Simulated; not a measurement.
**ZnO (P6_3mc): S_O, q = +1**

How does the lattice of ZnO (P6_3mc) respond to S_O at charge +1, and which states lie at the filling edge? The model is a cell of 72 host atoms with 1 O taken out and 1 S put in.

Calculated with an electronic-structure code; plane-wave PAW DFT, r2SCAN; relaxation and single points of a defect supercell at fixed charge in a uniform background.

### 1. Starting point

The cell holds 72 atoms: 36 Zn, 35 O and 1 S. Its edges and angles: a = 9.705 Å, b = 9.705 Å, c = 10.424 Å, α = 90.0°, β = 90.0°, γ = 120.0°. It derives from ZnO (space group P6_3mc). Nearest the centre at fractional (0.556, 0.444, 0.440): S35 at 0.00 Å, Zn30 at 1.97 Å, Zn62 at 1.97 Å, Zn38 at 1.97 Å, Zn33 at 1.98 Å, O32 at 3.21 Å, O28 at 3.21 Å, O64 at 3.21 Å. The cell carries charge +1.

The host's dielectric constants go in as inputs: (5.30, 5.30, 5.34) for the electrons alone, (10.07, 10.07, 10.93) with the ions, from a response run on this crystal (DFPT, PBEsol) at that run's own cell.

The cell's shortest repeat is 9.7 Å.

Spin is on, and the cell's moment is fixed at 1 μB.

### 2. Relaxation, r2SCAN

Random displacements of about 0.05 Å break the site symmetry at the start, so that the relaxation can reach a distorted minimum if there is one. Forces are taken at one point at (¼, ¼, ¼). The cell holds 1 electron fewer than the neutral one, with a uniform background that keeps it neutral on the whole. The electron count is odd, so at least one spin is unpaired; this run locks the moment at 1 μB.

qp1_M1.relax/input.yaml

```yaml
crystal:
  lattice:
    - [9.70468648, 0.0, 0.0]
    - [-4.85234324, 8.40450503, 0.0]
    - [0.0, 0.0, 10.424417]
  atoms:
    - { symbol: Zn, position: [0.22222222, 0.11111111, 0.25020876] }
    - { symbol: Zn, position: [0.11111111, 0.22222222, 0.00020876] }
    - { symbol: O, position: [0.22222222, 0.11111111, 0.43994624] }
    - { symbol: O, position: [0.11111111, 0.22222222, 0.18994624] }
    - { symbol: Zn, position: [0.22222222, 0.11111111, 0.75020876] }
    - { symbol: Zn, position: [0.11111111, 0.22222222, 0.50020876] }
    - { symbol: O, position: [0.22222222, 0.11111111, 0.93994624] }
    - { symbol: O, position: [0.11111111, 0.22222222, 0.68994624] }
    - { symbol: Zn, position: [0.22222222, 0.44444444, 0.25020876] }
    - { symbol: Zn, position: [0.11111111, 0.55555556, 0.00020876] }
    - { symbol: O, position: [0.22222222, 0.44444444, 0.43994624] }
    - { symbol: O, position: [0.11111111, 0.55555556, 0.18994624] }
    - { symbol: Zn, position: [0.22222222, 0.44444444, 0.75020876] }
    - { symbol: Zn, position: [0.11111111, 0.55555556, 0.50020876] }
    - { symbol: O, position: [0.22222222, 0.44444444, 0.93994624] }
    - { symbol: O, position: [0.11111111, 0.55555556, 0.68994624] }
    - { symbol: Zn, position: [0.22222222, 0.77777778, 0.25020876] }
    - { symbol: Zn, position: [0.11111111, 0.88888889, 0.00020876] }
    - { symbol: O, position: [0.22222222, 0.77777778, 0.43994624] }
    - { symbol: O, position: [0.11111111, 0.88888889, 0.18994624] }
    - { symbol: Zn, position: [0.22222222, 0.77777778, 0.75020876] }
    - { symbol: Zn, position: [0.11111111, 0.88888889, 0.50020876] }
    - { symbol: O, position: [0.22222222, 0.77777778, 0.93994624] }
    - { symbol: O, position: [0.11111111, 0.88888889, 0.68994624] }
    - { symbol: Zn, position: [0.55555556, 0.11111111, 0.25020876] }
    - { symbol: Zn, position: [0.44444444, 0.22222222, 0.00020876] }
    - { symbol: O, position: [0.55555556, 0.11111111, 0.43994624] }
    - { symbol: O, position: [0.44444444, 0.22222222, 0.18994624] }
    - { symbol: Zn, position: [0.55555556, 0.11111111, 0.75020876] }
    - { symbol: Zn, position: [0.44444444, 0.22222222, 0.50020876] }
    - { symbol: O, position: [0.55555556, 0.11111111, 0.93994624] }
    - { symbol: O, position: [0.44444444, 0.22222222, 0.68994624] }
    - { symbol: Zn, position: [0.55555556, 0.44444444, 0.25020876] }
    - { symbol: Zn, position: [0.44444444, 0.55555556, 0.00020876] }
    - { symbol: S, position: [0.55555556, 0.44444444, 0.43994624] }
    - { symbol: O, position: [0.44444444, 0.55555556, 0.18994624] }
    - { symbol: Zn, position: [0.55555556, 0.44444444, 0.75020876] }
    - { symbol: Zn, position: [0.44444444, 0.55555556, 0.50020876] }
    - { symbol: O, position: [0.55555556, 0.44444444, 0.93994624] }
    - { symbol: O, position: [0.44444444, 0.55555556, 0.68994624] }
    - { symbol: Zn, position: [0.55555556, 0.77777778, 0.25020876] }
    - { symbol: Zn, position: [0.44444444, 0.88888889, 0.00020876] }
    - { symbol: O, position: [0.55555556, 0.77777778, 0.43994624] }
    - { symbol: O, position: [0.44444444, 0.88888889, 0.18994624] }
    - { symbol: Zn, position: [0.55555556, 0.77777778, 0.75020876] }
    - { symbol: Zn, position: [0.44444444, 0.88888889, 0.50020876] }
    - { symbol: O, position: [0.55555556, 0.77777778, 0.93994624] }
    - { symbol: O, position: [0.44444444, 0.88888889, 0.68994624] }
    - { symbol: Zn, position: [0.88888889, 0.11111111, 0.25020876] }
    - { symbol: Zn, position: [0.77777778, 0.22222222, 0.00020876] }
    - { symbol: O, position: [0.88888889, 0.11111111, 0.43994624] }
    - { symbol: O, position: [0.77777778, 0.22222222, 0.18994624] }
    - { symbol: Zn, position: [0.88888889, 0.11111111, 0.75020876] }
    - { symbol: Zn, position: [0.77777778, 0.22222222, 0.50020876] }
    - { symbol: O, position: [0.88888889, 0.11111111, 0.93994624] }
    - { symbol: O, position: [0.77777778, 0.22222222, 0.68994624] }
    - { symbol: Zn, position: [0.88888889, 0.44444444, 0.25020876] }
    - { symbol: Zn, position: [0.77777778, 0.55555556, 0.00020876] }
    - { symbol: O, position: [0.88888889, 0.44444444, 0.43994624] }
    - { symbol: O, position: [0.77777778, 0.55555556, 0.18994624] }
    - { symbol: Zn, position: [0.88888889, 0.44444444, 0.75020876] }
    - { symbol: Zn, position: [0.77777778, 0.55555556, 0.50020876] }
    - { symbol: O, position: [0.88888889, 0.44444444, 0.93994624] }
    - { symbol: O, position: [0.77777778, 0.55555556, 0.68994624] }
    - { symbol: Zn, position: [0.88888889, 0.77777778, 0.25020876] }
    - { symbol: Zn, position: [0.77777778, 0.88888889, 0.00020876] }
    - { symbol: O, position: [0.88888889, 0.77777778, 0.43994624] }
    - { symbol: O, position: [0.77777778, 0.88888889, 0.18994624] }
    - { symbol: Zn, position: [0.88888889, 0.77777778, 0.75020876] }
    - { symbol: Zn, position: [0.77777778, 0.88888889, 0.50020876] }
    - { symbol: O, position: [0.88888889, 0.77777778, 0.93994624] }
    - { symbol: O, position: [0.77777778, 0.88888889, 0.68994624] }
  host:
    repeats: [3, 3, 2]
    atoms:
      - { symbol: Zn, position: [0.66666667, 0.33333333, 0.50041752] }
      - { symbol: Zn, position: [0.33333333, 0.66666667, 0.00041752] }
      - { symbol: O, position: [0.66666667, 0.33333333, 0.87989248] }
      - { symbol: O, position: [0.33333333, 0.66666667, 0.37989248] }
total_charge: 1
basis:
  ecutwfc: 500
  xc_grid: 2
hamiltonian:
  xc: r2scan
  pseudopotentials: { kind: paw, paw: { folder: soft_1 } }
kpoints:
  mp_grid: { grid: [1, 1, 1], shift: [0.25, 0.25, 0.25] }
magnetization:
  spin_polarized: true
  initial_magnetization: 1
  spin_locking: { lock_magnetization: hard }
scf:
  occupations: { method: fixed }
  max_iter: 80
output:
  forces: true
  charged_corrections:
    epsilon: [5.3, 5.3, 5.34]
    static_epsilon: [10.07, 10.07, 10.93]
    defect_position: [0.555556, 0.444444, 0.439946]
relax:
  f_tol: 0.02
  max_steps: 80
  random_displacement: { amplitude: 0.05, seed: 5578 }
checkpoint:
  write: "../qp1_M1.relax.run"
  compress: false
  write_wavefunctions: true
  write_every: 100000
```

Command:

```sh
> dft run input.yaml --threads 4 --pin off --max-ram 15073MiB --backend cpu --events-out ev --progress --plain --runs-dir out
```

Numbers of over 12 decimals in the logs are rounded to 6 here.

Output:

```text
[... repeated set-up lines and file paths are left out, and long positions are rounded to six places ...]
Warning: This run holds its total moment fixed (magnetization.spin_locking.lock_magnetization: hard) and mixes its density by anderson or broyden (scf.mixing.algorithm, typed or taken by auto). [...]
Engine: dft, aarch64-unknown-linux-gnu
Pseudopotentials: kind: paw
Pseudopotential: Zn, paw, valence charge 12, recommended cutoff 500 eV (meta_gga), soft_1/Zn.paw
Pseudopotential: O, paw, valence charge 6, recommended cutoff 500 eV (meta_gga), soft_1/O.paw
Pseudopotential: S, paw, valence charge 6, recommended cutoff 500 eV (meta_gga), soft_1/S.paw
Functional definition: r2SCAN
  parameter k0 = 0.174
  parameter k1 = 0.065
  parameter a1 = 4.9479
  exchange = r2scan_x(k0 = k0, k1 = k1, a1 = a1)
  correlation = r2scan_c
Crystal: 72 atoms, lattice volume = 850.248 Å³
Basis set: ecut = 500 eV, 21561 PW (Γ), exchange–correlation on 144×144×160 points (8 copies of the dense FFT grid, shifted against one another)
Bands: 396, of which v1, the nominal top of the filled ones, is band 324 counted from 1 (323 counted from 0)
Symmetry: 1 space group operations
k-points: 1
Non-local potential: Zn, projectors of the file, l = 0: 2, l = 1: 2, l = 2: 3, l = 3: 1
Non-local potential: O, projectors of the file, l = 0: 2, l = 1: 2, l = 2: 1
Non-local potential: S, projectors of the file, l = 0: 2, l = 1: 2, l = 2: 1
PAW form: soft (Blöchl's): semilocal exchange-correlation on the pseudo side does not see the compensation charge
PAW frozen core: Zn, regenerated for the run's functional (the file was generated under x = pbe(κ = 0.804, μ = 0.219515), c = pbe(β = 0.066725))
PAW frozen core: O, regenerated for the run's functional (the file was generated under x = pbe(κ = 0.804, μ = 0.219515), c = pbe(β = 0.066725))
PAW frozen core: S, regenerated for the run's functional (the file was generated under x = pbe(κ = 0.804, μ = 0.219515), c = pbe(β = 0.066725))
PAW one-centre angular grid: Zn, 590 points (default); XC on 160 Gauss nodes
PAW one-centre angular grid: O, 302 points (default); XC on 160 Gauss nodes
PAW one-centre angular grid: S, 302 points (default); XC on 160 Gauss nodes
Initial density: superposition of atomic densities (chi_scale 0.1, normalization cell, long waves kept (reshape's long-wave potential 0.38 eV rms))
Starting moments: Σ|m| = 1 μB on 72 of 72 sites
Initial wavefunctions: pseudopotential atomic-orbital guess
Functional: x = r2scan, c = r2scan; τ floored in thin density (d = 2e-4 eV/Å³)
SCF iter   1: F=—  HF=-140580.200201 eV  |F-HF|=—  |Δ(HF+E_count)|=         —  Δρ=6.51e-2 (↑6.34e-2 ↓6.51e-2)  dr2=7.79e1  dr2_τ=3.86e-1  dr2_m=4.75e-2  M=1.000 μB ∫|m|=1.061 μB  β_m=1.20  ethr=3.10e-3  ⟨swp⟩=5.0  Hψ=2890  notcnv=0  defer=138
preconditioner: auto → Resta (q_TF=auto, 2.607 Å⁻¹)  ε∞=5.8  [insulator: Δε(μ)=0.059 eV  Ē_g=14.815 eV  n_scr=242 (ndim 8)  ℏωp=32.4 eV  f_vac=0.000  ε∞_Penn≈5.8]
spin=Collinear: Resta preconditioning applied to the charge; magnetization (m = ρ↑ − ρ↓) channel mixes plain (no charge-response kernel on spin).
SCF iter   2: F=—  HF=-140562.880647 eV  |F-HF|=—  |Δ(HF+E_count)|=    1.73e1  Δρ=3.42e-2 (↑3.42e-2 ↓3.35e-2)  dr2=2.58e1  dr2_τ=8.96e-2  dr2_m=7.92e-3  M=1.000 μB ∫|m|=1.195 μB  β_m=1.20  ethr=3.10e-3  ⟨swp⟩=2.0  Hψ=1452  notcnv=0  defer=136  κ⁻¹=1.0e0(r=1)
SCF iter   3: F=—  HF=-140559.411976 eV  |F-HF|=—  |Δ(HF+E_count)|=    3.47e0  Δρ=9.20e-3 (↑9.03e-3 ↓9.20e-3)  dr2=3.38e0  dr2_τ=1.46e-2  dr2_m=4.75e-3  M=1.000 μB ∫|m|=1.249 μB  β_m=1.20  ethr=3.10e-3  ⟨swp⟩=2.5  Hψ=1337  notcnv=0  defer=139  κ⁻¹=1.8e-2(r=2)
SCF iter   4: F=—  HF=-140558.831583 eV  |F-HF|=—  |Δ(HF+E_count)|=   5.80e-1  Δρ=4.59e-3 (↑4.48e-3 ↓4.59e-3)  dr2=6.07e-1  dr2_τ=7.69e-3  dr2_m=4.00e-3  M=1.000 μB ∫|m|=1.229 μB  β_m=1.20  ethr=5.22e-4  ⟨swp⟩=2.0  Hψ=1360  notcnv=0  defer=140  κ⁻¹=9.8e-3(r=3)
SCF iter   5: F=—  HF=-140559.169522 eV  |F-HF|=—  |Δ(HF+E_count)|=   3.38e-1  Δρ=3.98e-3 (↑3.98e-3 ↓3.96e-3)  dr2=2.42e-1  dr2_τ=1.91e-3  dr2_m=2.74e-4  M=1.000 μB ∫|m|=1.243 μB  β_m=1.20  ethr=9.38e-5  ⟨swp⟩=2.0  Hψ=1342  notcnv=0  defer=141  κ⁻¹=1.1e-3(r=4)
SCF iter   6: F=—  HF=-140559.278860 eV  |F-HF|=—  |Δ(HF+E_count)|=   1.09e-1  Δρ=1.39e-3 (↑1.19e-3 ↓1.39e-3)  dr2=3.75e-2  dr2_τ=3.61e-4  dr2_m=1.06e-3  M=1.000 μB ∫|m|=1.238 μB  β_m=1.20  ethr=3.73e-5  ⟨swp⟩=2.0  Hψ=1346  notcnv=0  defer=141  κ⁻¹=4.8e-4(r=5)
SCF iter   7: F=—  HF=-140559.263815 eV  |F-HF|=—  |Δ(HF+E_count)|=   1.50e-2  Δρ=5.72e-4 (↑5.72e-4 ↓5.60e-4)  dr2=6.89e-3  dr2_τ=7.77e-5  dr2_m=4.89e-5  M=1.000 μB ∫|m|=1.236 μB  β_m=1.20  ethr=5.80e-6  ⟨swp⟩=2.0  Hψ=1240  notcnv=0  defer=141  κ⁻¹=1.3e-4(r=6)
SCF iter   8: F=—  HF=-140559.263098 eV  |F-HF|=—  |Δ(HF+E_count)|=   7.17e-4  Δρ=3.89e-4 (↑3.89e-4 ↓3.87e-4)  dr2=1.91e-3  dr2_τ=2.87e-5  dr2_m=1.12e-5  M=1.000 μB ∫|m|=1.236 μB  β_m=1.20  ethr=1.07e-6  ⟨swp⟩=2.0  Hψ=1239  notcnv=0  defer=141  κ⁻¹=2.6e-5(r=7)
SCF iter   9: F=—  HF=-140559.269894 eV  |F-HF|=—  |Δ(HF+E_count)|=   6.80e-3  Δρ=2.96e-4 (↑2.93e-4 ↓2.96e-4)  dr2=9.60e-4  dr2_τ=8.04e-6  dr2_m=3.72e-6  M=1.000 μB ∫|m|=1.236 μB  β_m=1.20  ethr=2.95e-7  ⟨swp⟩=2.5  Hψ=1456  notcnv=0  defer=141  κ⁻¹=7.4e-6(r=8)
[...]
relax step   6: F+E_penalty+E_count = -140562.75274285 eV  Δ(F+E_penalty+E_count) = -1.627e-3 eV  max|allowed force component| = 8.971e-3 eV/Å  Δτ_max = 0.0121 Å  (9 SCF iters, accepted)
NSCF: frozen V_eff on 1 k-points
the band table was solved once a step of the walk had ended and its energy, with any forces and stress, was formed, with the checks that follow a solve (3068 applications of the Hamiltonian). They found nothing against the state; [...]
iter 1 solved again at ethr=6.44e-12 eV; its pass at ethr=3.10e-3 eV (dr2=4.17e-8 eV) is discarded
SCF iter   1: F=—  HF=-140562.752743 eV  |F-HF|=—  |Δ(HF+E_count)|=         —  Δρ=1.39e-6 (↑1.39e-6 ↓1.39e-6)  dr2=4.16e-8  dr2_τ=4.49e-10  dr2_m=4.18e-10  M=1.000 μB ∫|m|=1.224 μB  β_m=1.20  ethr=6.44e-12  ⟨swp⟩=2.0  Hψ=2809  notcnv=0
SCF iter   2: F=-140562.752743 eV  HF=-140562.752743 eV  |F-HF|=3.26e-8  |Δ(HF+E_count)|=   3.51e-8  Δρ=1.05e-6 (↑1.03e-6 ↓1.05e-6)  dr2=2.63e-8  dr2_τ=1.84e-10  dr2_m=2.93e-11  M=1.000 μB ∫|m|=1.224 μB  ethr=6.42e-12  ⟨swp⟩=3.0  Hψ=1736  notcnv=0
SCF 7 converged in 2 iterations: F = -140562.752743 eV  dr2 = 2.63e-8
NSCF: frozen V_eff on 1 k-points
the band table was solved once a step of the walk had ended and its energy, with any forces and stress, was formed, with the checks that follow a solve (2238 applications of the Hamiltonian). They found nothing against the state; [...]
SCF converged after 2 iterations
Stability not checked: this state was not tested for a lower state beside it, because the mixer in use, unlike msr1, does not test its closes by its own steps (another_mixer; see scf.mixing.algorithm and scf.lower_state_search)
Magnetization: 1.0000 μB (324.0000 up, 323.0000 down)
Absolute magnetization: 1.2283 μB (∫|ρ↑−ρ↓|, with the PAW one-centre terms)
Spin contamination: 0.0010 ħ² per cell (⟨S²⟩ above its minimum at these occupations)
Per-site moments (μB) at R_I (Å): [(0.00474795, 0.811417), (0.00406836, 0.810224), (0.014955, 0.801675), [... 69 left out ...]
Free energy (F): -140562.752743 eV
Harris-Foulkes:  -140562.752743 eV  (|F-HF|=3.26e-8)
Internal energy: -140562.752743 eV  (E = F + TS)
E sigma→0 (E₀):  -140562.752743 eV
Fermi energy:    6.835113 (↑ 6.827152, ↓ 6.835113) eV
--- Per-component energies (eV) ---
  E_band       = 925.299651
  E_kinetic    = 11273.347392
  E_local      = -79962.478904  (includes V_loc(G=0)·N_el)
  E_nonlocal   = 31775.144697
  E_hartree    = 30197.062254
  E_xc         = -5054.832221
  E_vxc        = -5468.210841  (∫ρ·V_xc dr)
  E_paw        = -75443.879586  (= ΣΔE_a)
  E_vpaw       = -17407.035086  (= ΣTr[D̂ρ^β])
  E_aug_tail   = 0.011327  (compensation charges beyond the density's cutoff)
  E_vtau       = 320.398063  (kinetic-family band-sum trace: ∫τ·v_τ [+ j·A + Jᵃ·Aᵃ] dr)
  E_ewald      = -53339.325790
  E_core_change = -7.801913  (= ΣΔE_core)
  E_smearing   = -0.000000  (= −TS)
  E_closure    = -0.000000  (closes the sum)
  E_deformation_potential = 14.285150  (in the stress; not in F)
  Σ components = -140562.752743   (vs F -140562.752743, Δ=0.00e0)
--- Forces (eV/Å), atoms counted from 1 ---
  atom   1  Zn     0.00002433     0.00101734    -0.00171325
  atom   2  Zn    -0.00022953     0.00033986     0.00010728
  [... 25 atoms left out ...]
  atom  28  O     -0.00228120     0.00292804     0.00437977
  [... 1 atom left out ...]
  atom  30  Zn     0.00162734    -0.00426380    -0.00573186
  [... 1 atom left out ...]
  atom  32  O      0.00148872    -0.00103557     0.00406633
  atom  33  Zn     0.00463862    -0.00214946     0.00552057
  [... 1 atom left out ...]
  atom  35  S      0.00167865    -0.00100176    -0.00500411
  [... 2 atoms left out ...]
  atom  38  Zn    -0.00897933     0.00369066     0.00150826
  [... 1 atom left out ...]
  atom  40  O      0.00101388     0.00014010     0.00131079
  [... 19 atoms left out ...]
  atom  60  O     -0.00322656     0.00052516     0.00330727
  [... 1 atom left out ...]
  atom  62  Zn     0.00527998    -0.00055027    -0.00318487
  [... 1 atom left out ...]
  atom  64  O      0.00034549    -0.00008660     0.00312877
  [... 8 atoms left out ...]
  max |Σ_I F_I| component: 1.15e-2 eV/Å
--- Charged-cell corrections in eV (Makov–Payne, q = +1.000 e, ε = [10.070, 10.070, 10.930]) ---
  F (periodic)     = -140562.752743  (uncorrected; the corrections below are reported, never added to it)
  E_corr1          = +0.209311  (monopole, q²α_M/2ε̄L, of the cell on which ε is isotropic)
  F Makov-Payne    = -140562.543432  (F + E_corr1; no measured alignment; for a localised charge, not one spread in a band: unchecked)
  no potential alignment in this run, which stands beside a crystal: run the host's input off dft write-host-input, and read the two finished runs by dft place-levels (neither reads a slab, a wire or a sheet, whose cell leaves a vacuum)
--- Band table (eV) ---
  k-point 0 ↑: bands = ["-12.0442", "-11.9450", "-11.8928", "-11.8590", [... 388 left out ...] "17.5867", "17.6695", "17.8907", "17.9451"]
  k-point 0 ↓: bands = ["-12.0022", "-11.8926", "-11.8587", "-11.8162", [... 388 left out ...] "17.5979", "17.6802", "17.8976", "17.9485"]
--- Relaxed structure (6 steps of the walk, 6 accepted, 0 SCFs on fresh bases) ---
  F+E_penalty+E_count = -140562.75274285 eV   max|allowed force component| = 8.971e-3 eV/Å
  atoms:
    - { symbol: Zn, position: [0.223838, 0.112054, 0.249409] }
    - { symbol: Zn, position: [0.109687, 0.222147, 0.002462] }
    [... 25 atoms left out ...]
    - { symbol: O, position: [0.441838, 0.217408, 0.180819] }
    [... 1 atom left out ...]
    - { symbol: Zn, position: [0.430231, 0.196384, 0.510562] }
    [... 1 atom left out ...]
    - { symbol: O, position: [0.441830, 0.217491, 0.697411] }
    - { symbol: Zn, position: [0.555857, 0.444738, 0.220373] }
    [... 1 atom left out ...]
    - { symbol: S, position: [0.554719, 0.445557, 0.436694] }
    [... 2 atoms left out ...]
    - { symbol: Zn, position: [0.430097, 0.570368, 0.510874] }
    [... 1 atom left out ...]
    - { symbol: O, position: [0.441726, 0.558745, 0.697082] }
    [... 19 atoms left out ...]
    - { symbol: O, position: [0.783186, 0.558717, 0.180731] }
    [... 1 atom left out ...]
    - { symbol: Zn, position: [0.803887, 0.570247, 0.510325] }
    [... 1 atom left out ...]
    - { symbol: O, position: [0.782988, 0.558762, 0.697200] }
    [... 8 atoms left out ...]
```

Wall time 7.9 min (4 threads of Arm Neoverse V2, shared host); peak memory 5 GiB.

The steps of the relaxation:

| step | energy less that of the first step (eV) | largest force component (eV/Å) |
| --- | --- | --- |
| 1 | 0.0000 | 5.2704 |
| 2 | -2.6898 | 1.6605 |
| 3 | -3.3626 | 0.5494 |
| 4 | -3.4750 | 0.0820 |
| 5 | -3.4782 | 0.0429 |
| 6 | -3.4798 | 0.0090 |

The atoms that moved most (Å, from the sites as typed, ahead of the random displacement, the mean shift of all atoms taken out):

| atom | dx | dy | dz | length |
| --- | --- | --- | --- | --- |
| Zn33 | 0.005 | -0.003 | -0.310 | 0.310 |
| Zn38 | -0.207 | 0.119 | 0.112 | 0.264 |
| Zn30 | -0.009 | -0.222 | 0.109 | 0.248 |
| Zn62 | 0.186 | 0.118 | 0.106 | 0.245 |
| O60 | 0.041 | 0.021 | -0.095 | 0.106 |
| O28 | 0.002 | -0.046 | -0.094 | 0.105 |
| O36 | -0.035 | 0.021 | -0.089 | 0.098 |
| Zn58 | 0.020 | 0.016 | -0.090 | 0.093 |

The largest force component ends at 0.0090 eV/Å, within the tolerance of 0.02 eV/Å. The energy fell by 3.48 eV, counted from the randomly displaced start.

Neighbours of S35 at the end:

| atom | distance (Å) |
| --- | --- |
| Zn62 | 2.230 |
| Zn30 | 2.231 |
| Zn38 | 2.234 |
| Zn33 | 2.255 |
| Zn37 | 3.228 |
| O36 | 3.269 |
| O11 | 3.271 |
| O43 | 3.272 |
| O59 | 3.280 |
| O27 | 3.280 |
| O3 | 3.284 |
| O28 | 3.285 |
| O67 | 3.286 |
| O60 | 3.287 |
| O40 | 3.314 |
| O64 | 3.325 |

[end of part 1 of 2]

[Logs are printed without paths, hosts, clocks, repeated set-up lines and the standing remarks that a program may print on its own settings, such as how far it seeks lower states.]

[Hosts, paths, dates, database ids (printed as entryN), source tags and the programs' standing remarks are cut or masked in the printed files.]

[A defect's name tells the site on which it was built; relaxed atoms can leave that site.]

[For some hosts the program warned that the k-mesh of the response run may be too coarse for force constants and the static dielectric constant; such warnings are not shown here.]
